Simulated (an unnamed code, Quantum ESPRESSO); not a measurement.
**MoP (P-6m2): electron–phonon coupling with Quantum ESPRESSO**

Aim: mode couplings and λ of MoP (P-6m2) by double-delta sums in Quantum ESPRESSO. The first relaxation steps of the session are not shown, so no cell shown is the starting entry, unless a step says so.

Main program and level: the unnamed code and Quantum ESPRESSO 7.5; DFT PBE, scalar-relativistic, plane waves, PAW, in the first sound run; inputs show where later runs differ.

## Step 1: The cell after earlier relaxation steps

It takes space group P-6m2 (No. 187, hexagonal). The conventional cell has a = 3.241 Å, b = 3.241 Å, c = 3.194 Å, α = 90.00°, β = 90.00°, γ = 120.00°. Nearest to Mo lie 6 P at 2.46 Å. Nearest to P lie 6 Mo at 2.46 Å. Farther neighbours are not listed.

## Step 2: Tight relaxation

Residual forces and stress shift phonon frequencies, so the cell is relaxed again, with tight thresholds and the mesh and smearing of this input. Earlier relaxation steps are not shown.

input.yaml reads:

```yaml
crystal:
  lattice:
    - [3.2413437326, 0.0, 0.0]
    - [-1.6206718663, 2.8070860149, 0.0]
    - [0.0, 0.0, 3.1941816377]
  atoms:
    - { symbol: Mo, position: [0.0, 0.0, 0.0] }
    - { symbol: P, position: [0.3333333333, 0.6666666667, 0.5] }
kpoints:
  mp_grid: { grid: [12, 12, 10] }
hamiltonian:
  xc: pbe
scf:
  occupations: { method: methfessel_paxton, width: 0.2 }
output:
  forces: true
  stress: true
  eigenvalues: true
relax:
  adjacent_minimum: "off"
  f_tol: 0.001
  max_steps: 60
  cell: { stress_tol: 0.01 }
```

On the command line:

```sh
$ dft run input.yaml --threads 4 --pin off --max-ram 8192MiB --backend cpu --events-out ev --progress --plain --runs-dir out
```

Numbers of over 12 decimals in the logs are rounded to 6 here.

The log of the run:

```text
[the first part of the log is left out]
  E_hartree    = 359.782307
  E_xc         = -247.243227
  E_vxc        = -292.870137  (∫ρ·V_xc dr)
  E_paw        = -3770.779613  (= ΣΔE_a)
  E_vpaw       = -151.632988  (= ΣTr[D̂ρ^β])
  E_aug_tail   = 0.000053  (compensation charges beyond the density's cutoff)
  E_ewald      = -1712.815819
  E_smearing   = -0.000286  (= −TS)
  E_closure    = 0.000000  (closes the sum)
  Σ components = -5713.064883   (vs F -5713.064883, Δ=0.00e0)
--- Forces (eV/Å), atoms counted from 1 ---
  atom   1  Mo    -0.00000000    -0.00000000     0.00000000
  atom   2  P     -0.00000000    -0.00000000    -0.00000000
  max |Σ_I F_I| component: 2.31e-16 eV/Å
--- Stress (GPa, compression-positive) ---
        0.006767       0.000000       0.000000
        0.000000       0.006767      -0.000000
        0.000000      -0.000000       0.000353
  P = ⅓ Tr σ = 0.0046 GPa (0.046 kbar)
--- Band table (eV; the first three rows and the last of 114) ---
  k-point 0: bands = ["-44.1921", "-18.3336", "-18.1397", "-18.1397", "3.1661", "12.9098", "13.7208", "13.7208", "16.3397", "17.2810", "17.2810", "21.0788", "21.0788", "22.4816"]
  k-point 1: bands = ["-44.1903", "-18.3616", "-18.1373", "-18.1373", "3.3264", "12.7038", "13.7962", "13.7962", "16.2727", "16.8886", "16.8886", "21.3679", "21.3679", "22.6221"]
  k-point 2: bands = ["-44.1854", "-18.4343", "-18.1309", "-18.1309", "3.7846", "11.9771", "13.9993", "13.9993", "16.1462", "16.1462", "16.4485", "21.4572", "21.4572", "22.9925"]
  k-point 113: bands = ["-44.1400", "-18.5398", "-18.3384", "-18.3108", "6.2298", "10.2176", "11.3432", "13.7929", "15.7303", "18.5375", "20.2137", "21.1364", "21.2529", "21.8922"]
--- Relaxed structure (2 steps of the walk, 2 accepted, 1 SCFs on fresh bases) ---
  F+E_penalty+E_count = -5713.06488349 eV   max|allowed force component| = 1.041e-17 eV/Å   (the final SCF, on the basis selected at the relaxed cell)
  cell:  # Å, volume = 29.0602 Å³
    - [3.241187, 0, 0]
    - [-1.620594, 2.806950, 0]
    - [0, 0, 3.194183]
  atoms:
    - { symbol: Mo, position: [0, -3.700743415524895e-17, 0] }
    - { symbol: P, position: [0.333333, 0.666667, 0.5] }
```

The job ended after 2.8 s (4 threads of Arm Neoverse V2, shared host; peak memory 0.38 GiB).

Little changed from the start: no atom moved by 0.005 Å and no cell edge by 0.1 %.

Numbers from this step:

```yaml
pressure: 0.004629 GPa
volume_per_atom: 14.53 Å³
metallic_on_mesh: yes
gap_on_the_k_mesh: 0 eV
```

The largest force is now zero by symmetry and the largest stress component 0.0068 GPa.

## Step 3: Second program, ground state

ph.x needs a tightly converged ground state on the same k mesh; the cell is that of the step before.

This step: DFT PBE, scalar-relativistic, plane waves, GBRV ultrasoft pseudopotentials (Quantum ESPRESSO 7.5).

pw.in reads:

```
 &control
    calculation='scf',
    prefix='x',
    outdir='./tmp',
    pseudo_dir='./pseudo',
    tprnfor=.true.,
    tstress=.true.,
 /
 &system
    ibrav=4,
    celldm(1)=6.12495614,
    celldm(3)=0.98549784,
    nat=2,
    ntyp=2,
    ecutwfc=45.0,
    ecutrho=360.0,
    occupations='smearing',
    smearing='fd',
    degauss=0.00734986,
    nbnd=19,
 /
 &electrons
    conv_thr=1.0d-11,
    mixing_beta=0.5,
 /
ATOMIC_SPECIES
 Mo     95.9500  Mo.upf
 P      30.9738  P.upf
ATOMIC_POSITIONS crystal
 Mo     0.000000000   0.000000000   0.000000000
 P      0.333333333   0.666666667   0.500000000
K_POINTS automatic
 12 12 10 0 0 0
```

On the command line:

```sh
$ OMP_NUM_THREADS=1 mpirun -n 4 pw.x -nk 4 -in pw.in > pw.x.log
```

The log of the run:

```text
Program PWSCF v.7.5

     This program is part of the open-source Quantum ESPRESSO suite
     for quantum simulation of materials; please cite
         "P. Giannozzi et al., J. Phys.:Condens. Matter 21 395502 (2009);
         "P. Giannozzi et al., J. Phys.:Condens. Matter 29 465901 (2017);
         "P. Giannozzi et al., J. Chem. Phys. 152 154105 (2020);
     in publications or presentations arising from this work. More details at

     G-vector sticks info
     --------------------
     sticks:   dense  smooth     PW     G-vecs:    dense   smooth      PW
     Sum         931     463    151                22591     7927    1485

     Using Slab Decomposition

     bravais-lattice index     =            4
     lattice parameter (alat)  =       6.1250  a.u.
     unit-cell volume          =     196.1080 (a.u.)^3
     number of atoms/cell      =            2
     number of atomic types    =            2
     number of electrons       =        19.00
     number of Kohn-Sham states=           19
     kinetic-energy cutoff     =      45.0000  Ry
     charge density cutoff     =     360.0000  Ry
     scf convergence threshold =      1.0E-11
     mixing beta               =       0.5000
     number of iterations used =            8  plain     mixing
     Exchange-correlation=  SLA  PW   PBX  PBC
                           (   1   4   3   4   0   0   0)

     celldm(1)=   6.124956  celldm(2)=   0.000000  celldm(3)=   0.985498
     celldm(4)=   0.000000  celldm(5)=   0.000000  celldm(6)=   0.000000

     crystal axes: (cart. coord. in units of alat)
               a(1) = (   1.000000   0.000000   0.000000 )
               a(2) = (  -0.500000   0.866025   0.000000 )
               a(3) = (   0.000000   0.000000   0.985498 )

     reciprocal axes: (cart. coord. in units 2 pi/alat)
               b(1) = (  1.000000  0.577350 -0.000000 )
               b(2) = (  0.000000  1.154701  0.000000 )
               b(3) = (  0.000000 -0.000000  1.014716 )

     PseudoPot. # 1 for Mo read from file:
     ./pseudo/Mo.upf
     Pseudo is Ultrasoft + core correction, Zval = 14.0
     Using radial grid of  889 points,  6 beta functions with:
                l(1) =   0
                l(2) =   0
                l(3) =   1
                l(4) =   1
                l(5) =   2
                l(6) =   2
     Q(r) pseudized with  6 coefficients,  rinner =    1.000   1.000   1.000
                                                       1.000   1.000

     PseudoPot. # 2 for P  read from file:
     ./pseudo/P.upf
     Pseudo is Ultrasoft + core correction, Zval =  5.0
     Using radial grid of  903 points,  6 beta functions with:
                l(1) =   0
                l(2) =   0
                l(3) =   1
                l(4) =   1
                l(5) =   2
                l(6) =   2
     Q(r) pseudized with  8 coefficients,  rinner =    1.300   1.300   1.300
                                                       1.300   1.300

     atomic species   valence    mass     pseudopotential
     Mo               14.00    95.95000     Mo( 1.00)
     P                 5.00    30.97380     P ( 1.00)

     12 Sym. Ops. (no inversion) found

   Cartesian axes

     site n.     atom                  positions (alat units)
         1        Mo     tau(   1) = (   0.0000000   0.0000000   0.0000000  )
         2        P      tau(   2) = (  -0.0000000   0.5773503   0.4927489  )

     number of k points=   114  Fermi-Dirac smearing, width (Ry)=  0.0073

     Number of k-points >= 100: set verbosity='high' to print them.

     Dense  grid:    22591 G-vectors     FFT dimensions: (  40,  40,  40)

     Smooth grid:     7927 G-vectors     FFT dimensions: (  27,  27,  25)

     Initial potential from superposition of free atoms

     starting charge      18.9988, renormalised to      19.0000
     Starting wfcs are   17 randomized atomic wfcs +    2 random wfcs

     Self-consistent Calculation

     iteration #  1     ecut=    45.00 Ry     beta= 0.50
     Davidson diagonalization with overlap
     ethr =  1.00E-02,  avg # of iterations =  4.8

     Threshold (ethr) on eigenvalues was too large:
     Diagonalizing with lowered threshold

     Davidson diagonalization with overlap
     ethr =  1.29E-04,  avg # of iterations =  3.6

     total energy              =    -154.95472841 Ry
     estimated scf accuracy    <       0.02506751 Ry

     iteration #  2     ecut=    45.00 Ry     beta= 0.50
     Davidson diagonalization with overlap
     ethr =  1.32E-04,  avg # of iterations =  1.6

     total energy              =    -154.95630828 Ry
     estimated scf accuracy    <       0.00778420 Ry

     iteration #  3     ecut=    45.00 Ry     beta= 0.50
     Davidson diagonalization with overlap
     ethr =  4.10E-05,  avg # of iterations =  1.3

     total energy              =    -154.95763101 Ry
     estimated scf accuracy    <       0.00213277 Ry

     iteration #  4     ecut=    45.00 Ry     beta= 0.50
     Davidson diagonalization with overlap
     ethr =  1.12E-05,  avg # of iterations =  1.8

     total energy              =    -154.95788453 Ry
     estimated scf accuracy    <       0.00004303 Ry

     iteration #  5     ecut=    45.00 Ry     beta= 0.50
     Davidson diagonalization with overlap
     ethr =  2.26E-07,  avg # of iterations =  4.9

     total energy              =    -154.95791465 Ry
     estimated scf accuracy    <       0.00000146 Ry

     iteration #  6     ecut=    45.00 Ry     beta= 0.50
     Davidson diagonalization with overlap
     ethr =  7.68E-09,  avg # of iterations =  3.2

     total energy              =    -154.95791511 Ry
     estimated scf accuracy    <       0.00000005 Ry

     iteration #  7     ecut=    45.00 Ry     beta= 0.50
     Davidson diagonalization with overlap
     ethr =  2.73E-10,  avg # of iterations =  2.9

     total energy              =    -154.95791513 Ry
     estimated scf accuracy    <          3.4E-09 Ry

     iteration #  8     ecut=    45.00 Ry     beta= 0.50
     Davidson diagonalization with overlap
     ethr =  1.82E-11,  avg # of iterations =  2.9

     total energy              =    -154.95791513 Ry
     estimated scf accuracy    <          7.6E-11 Ry

     iteration #  9     ecut=    45.00 Ry     beta= 0.50
     Davidson diagonalization with overlap
     ethr =  3.99E-13,  avg # of iterations =  3.7

     End of self-consistent calculation

     Number of k-points >= 100: set verbosity='high' to print the bands.

     the Fermi energy is    17.1318 ev

!    total energy              =    -154.95791513 Ry
     estimated scf accuracy    <          5.0E-12 Ry
     smearing contrib. (-TS)   =      -0.00211145 Ry
     internal energy E=F+TS    =    -154.95580368 Ry

     The total energy is F=E-TS. E is the sum of the following terms:
     one-electron contribution =     -28.59037348 Ry
     hartree contribution      =      24.99983429 Ry
     xc contribution           =     -25.47562371 Ry
     ewald contribution        =    -125.88964077 Ry

     convergence has been achieved in   9 iterations

     Forces acting on atoms (cartesian axes, Ry/au):

     atom    1 type  1   force =     0.00000000    0.00000000    0.00000000
     atom    2 type  2   force =     0.00000000    0.00000000    0.00000000

     Total force =     0.000000     Total SCF correction =     0.000000

     Computing stress (Cartesian axis) and pressure

          total   stress  (Ry/bohr**3)                   (kbar)     P=       -3.15
  -0.00001566   0.00000000   0.00000000           -2.30        0.00        0.00
   0.00000000  -0.00001566  -0.00000000            0.00       -2.30       -0.00
   0.00000000  -0.00000000  -0.00003281            0.00       -0.00       -4.83

     Writing all to output data dir ./tmp/x.save/ :
     XML data file, charge density, pseudopotentials, collected wavefunctions

   JOB DONE.
```

Hardware: 4 MPI ranks.

This step gave:

```yaml
pressure: -0.3143 GPa
```

With these potentials, mesh and smearing the cell is at -0.31 GPa.

(Part 1 of 4 ends here.)

[Logs are printed without paths, hosts, clocks, repeated set-up lines and the standing remarks that a program may print on its own settings, such as how far it seeks lower states.]

[Hosts, paths, dates, database ids (printed as entryN), source tags and the programs' standing remarks are cut or masked in the printed files.]
